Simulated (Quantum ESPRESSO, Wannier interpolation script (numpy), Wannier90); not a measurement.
# Strain and the Hall conductivities of AlRu, part 2 of 2

How sensitive is the Hall response of AlRu to the lattice?

Quantum ESPRESSO and Wannier90; PBE, plane waves, spinors with spin–orbit coupling; Wannier interpolation.

So far. Step 6 (Sums over the zone): On the meshes from coarse to fine the spin Hall component z:xy at 300 K reads 108, 108 and 107 (hbar/e) S/cm. The last step changes it by about 1 %, so at the Fermi energy the sum has settled for this model. Step 7 (SCF on spinors, Quantum ESPRESSO): The run, held to time reversal, converged; its Fermi energy lies at 17.47 eV on this program's zero.

## Step 9: Interpolation on dense meshes

Level of this step: Wannier interpolation of PBE plane-wave DFT on spinors with spin-orbit coupling, PseudoDojo norm-conserving fully relativistic potentials; rigid bands, intrinsic parts (Wannier interpolation script (numpy)).

The same sums are made on Wannier90's model.

File berry.in:

```
seed = w
model = wannier90
reduce_mesh = true
fermi_energy = 17.47415
temperature = 300
threads = 8
electrons = 11
meshes = 35 35 35  70 70 70  105 105 105
outer_window = 7.21 54.94
frozen_window = 7.21 20.47
l_leaves_out = 4  # p shells of the metals
broadening = 0.05
```

Command:

```console
> python berry.py berry.in
```

The program printed:

```text
Wannier interpolation of Berry-phase quantities

 bands 54, functions 26, k-points 125 (5 5 5), neighbours 6
 states in the outer window: 48 to 52; frozen: 12 to 14
 subspace: Omega_I = 22.6627 A^2 [...]; least singular value of the projections 1.63e-01; [...]; share on the trial orbitals 0.9761
 total spread 29.2136 A^2
   n      centre (A)                     spread (A^2)
   1   -0.2747   -0.2302   -0.4077     1.1679
   2    0.2044   -0.4079    0.2938     1.1683
   3   -0.1821   -0.1793    0.4780     1.1706
   4    0.1462   -0.0549   -0.5180     1.1736
   5    0.5264   -0.1161   -0.0451     1.1740
   6   -0.5395   -0.0107    0.0287     1.1756
[...]
sums are averaged over 96 operations of the point group (48 with time reversal)
 Fermi level of the model for 11 electrons at 300 K: 17.4559 eV (-18 meV from the typed one)
 model ready after 4 s

 anomalous Hall conductivity at the Fermi level (S/cm)
   mesh            T = 0: yz          zx          xy    |  T: yz          zx          xy       seconds   points summed
   35   35   35          0.0         0.0         0.0  |         0.0         0.0         0.0       7.8     42875
   70   70   70          0.0         0.0         0.0  |         0.0         0.0         0.0       3.1     15000
  105  105  105          0.0         0.0         0.0  |         0.0         0.0         0.0       6.7     35750
 mesh 35 35 35: spin Hall z:xy x:yz y:zx      88.3      88.3      88.3; orbital    1014.2    1014.2    1014.2; Nernst   0.000   0.000   0.000
 mesh 70 70 70: spin Hall z:xy x:yz y:zx      89.9      89.9      89.9; orbital    1003.5    1003.5    1003.5; Nernst   0.000   0.000   0.000
 mesh 105 105 105: spin Hall z:xy x:yz y:zx      89.3      89.3      89.3; orbital    1004.2    1004.2    1004.2; Nernst   0.000   0.000   0.000
 largest part removed by the averaging on the shifted mesh 35 35 35 (noise of model and mesh): ahc 1, shc 9, ohc 48

 at the Fermi level, T = 300 K: states below 11.000, density of states 1.473 /eV a cell
[...]
plasma energies xx yy zz (eV):    8.129    8.129    8.129
[...]
spin Hall conductivity ((hbar/e) S/cm); rows current, columns field
   x         0.0        0.0        0.0
             0.0        0.0       89.3
             0.0      -89.3        0.0
   y         0.0        0.0      -89.3
             0.0        0.0        0.0
            89.3        0.0        0.0
   z         0.0       89.3        0.0
           -89.3        0.0        0.0
             0.0        0.0        0.0
 orbital (atom-centred) Hall conductivity ((hbar/e) S/cm); rows current, columns field
   x         0.0        0.0        0.0
             0.0        0.0     1004.2
             0.0    -1004.2        0.0
   y         0.0        0.0    -1004.2
             0.0        0.0        0.0
          1004.2        0.0        0.0
   z         0.0     1004.2        0.0
         -1004.2        0.0        0.0
             0.0        0.0        0.0
[...]
done after 21 s
```

Wall time 22 s (8 threads of Intel Xeon at 2.60GHz (Ice Lake), shared host); peak memory 0.41 GiB; 2.5 min of CPU time.

The model follows the run's bands within 1.5 eV of the Fermi energy to 12 meV r.m.s. and 49 meV at worst, inside the 50 and 400 meV that were set as limits.

On the meshes from coarse to fine the spin Hall component z:xy at 300 K reads 88, 90 and 89 (hbar/e) S/cm. The last step changes it by under 1 %, so at the Fermi energy the sum has settled for this model.

## Step 10: The other members

The remaining members follow the same steps, on meshes that follow the cell. Their meshes and the values on the three meshes of the zone sum are listed; a run whose values don't stand shows the reason.

```csv
run,SCF mesh,Wannier mesh,finest sum,spin Hall value on the three meshes
volume strain -0.030,7×7×7,5×5×5,105×105×105,"96, 101, 100"
volume strain +0.030,7×7×7,5×5×5,105×105×105,"114, 119, 119"
volume strain +0.060,7×7×7,5×5×5,105×105×105,"126, 129, 128"
```

## Step 11: Side by side

```csv
run,spin Hall conductivity ((hbar/e) S/cm),"miss along the path near the Fermi energy, r.m.s. (eV)"
unstrained,107,0.0101
volume strain -0.060,89,0.0116
volume strain -0.030,100,0.0105
volume strain +0.030,119,0.0107
volume strain +0.060,128,0.0108
```

The runs together, line z:xy. Spin Hall conductivity, z:xy against shift of the Fermi energy, zero at the neutral filling; values in (hbar/e) S/cm:

```csv
shift of the Fermi energy (eV),unstrained,volume strain -0.060,volume strain -0.030,volume strain +0.030,volume strain +0.060
-1.50,-869,-956,-939,-759,-633
-1.35,-1036,-785,-1023,-1025,-966
-1.20,-855,-537,-694,-1033,-1088
-1.05,-471,-270,-358,-623,-762
-0.90,-234,-164,-189,-299,-356
-0.75,-179,-161,-161,-191,-198
-0.60,-135,-67.5,-96.7,-142,-181
-0.45,96.1,110,110,85.4,54.7
-0.30,146,127,137,156,167
-0.15,135,114,123,142,157
0.00,107,89.3,100,119,128
0.15,86.1,74,79.8,94.6,98.2
0.30,37.1,27.1,30.1,39.2,48.5
0.45,19.7,10,11.3,18.1,29
0.60,9.2,-1.1,-0.5,10.4,15.9
0.75,0.8,-9.7,-9.4,4.7,8.6
0.90,-3.7,-16.3,-14.6,1.2,6.1
1.05,-3.4,-20,-17.1,3.1,10
1.20,1.3,-20,-14.7,12.6,25.4
1.35,16.7,-14.5,-6.2,37.5,68.4
1.50,57.5,-1.5,15.9,97.6,92.9
```

The three components z:xy, x:yz and y:zx, in (ħ/e) S/cm:

```csv
run,z:xy,x:yz,y:zx
unstrained,107,107,107
volume strain -0.060,89,89,89
volume strain -0.030,100,100,100
volume strain +0.030,119,119,119
volume strain +0.060,128,128,128
```

## Step 12: A law for the trend

If no state crosses the Fermi energy abruptly, the value should move smoothly with the strain ε, and a parabola σ = c0 + c1 ε + c2 ε² should hold the slope and its change. Runs flagged as in doubt, or whose last mesh step exceeds 10 %, are not used. The run “volume strain -0.030” is left out of the fit.

```csv
ε,computed ((hbar/e) S/cm),fit,residual
-0.060,89,89,0
0.000,107,108,-1
0.030,119,118,1
0.060,128,128,0
```

Least squares gives c0 = 107.8, c1 = 329.5 and c2 = 227.3 (hbar/e) S/cm, with an r.m.s. residual of 0.72. At ε = -0.030 the fit gives (107.8) + (329.5) × (-0.030) + (227.3) × (-0.030)² = 98, and the run left out has 100.

## Step 13: What came out

```yaml
spin_hall_conductivity_z_xy_unstrained: 107 (hbar/e) S/cm
spin_hall_conductivity_z_xy_volume_strain_minus_0p060: 89 (hbar/e) S/cm
spin_hall_conductivity_z_xy_volume_strain_minus_0p030: 100 (hbar/e) S/cm
spin_hall_conductivity_z_xy_volume_strain_plus_0p030: 119 (hbar/e) S/cm
spin_hall_conductivity_z_xy_volume_strain_plus_0p060: 128 (hbar/e) S/cm
```

What this shows: The three components, equal by symmetry, span 89 to 128 (ħ/e) S/cm over the 5 runs whose values stand. Atoms moved with the cell and were not relaxed. The fit misses the run left out by 2 (hbar/e) S/cm, against a spread of 39 over the series. All runs share the errors of the recipe, which such a test can't show. Only the intrinsic part is computed; wherever there are carriers, scattering adds side-jump and skew parts of either sign.

[Logs and program files are shortened in this print: banners, set-up blocks, solver, clock and traceback lines can be left out without a mark of their own.]

[Logs are printed without paths, hosts, clocks, repeated set-up lines and the standing remarks that a program may print on its own settings, such as how far it seeks lower states.]

[Hosts, paths, dates, database ids (printed as entryN), source tags and the programs' standing remarks are cut or masked in the printed files.]

[Where a cell is said to come from a database of computed structures, the database is the Materials Project.]

[Lattice constants of own cells that a recipe calls measured were typed without a cited source.]

[This study's Quantum ESPRESSO runs used version 7.5.]
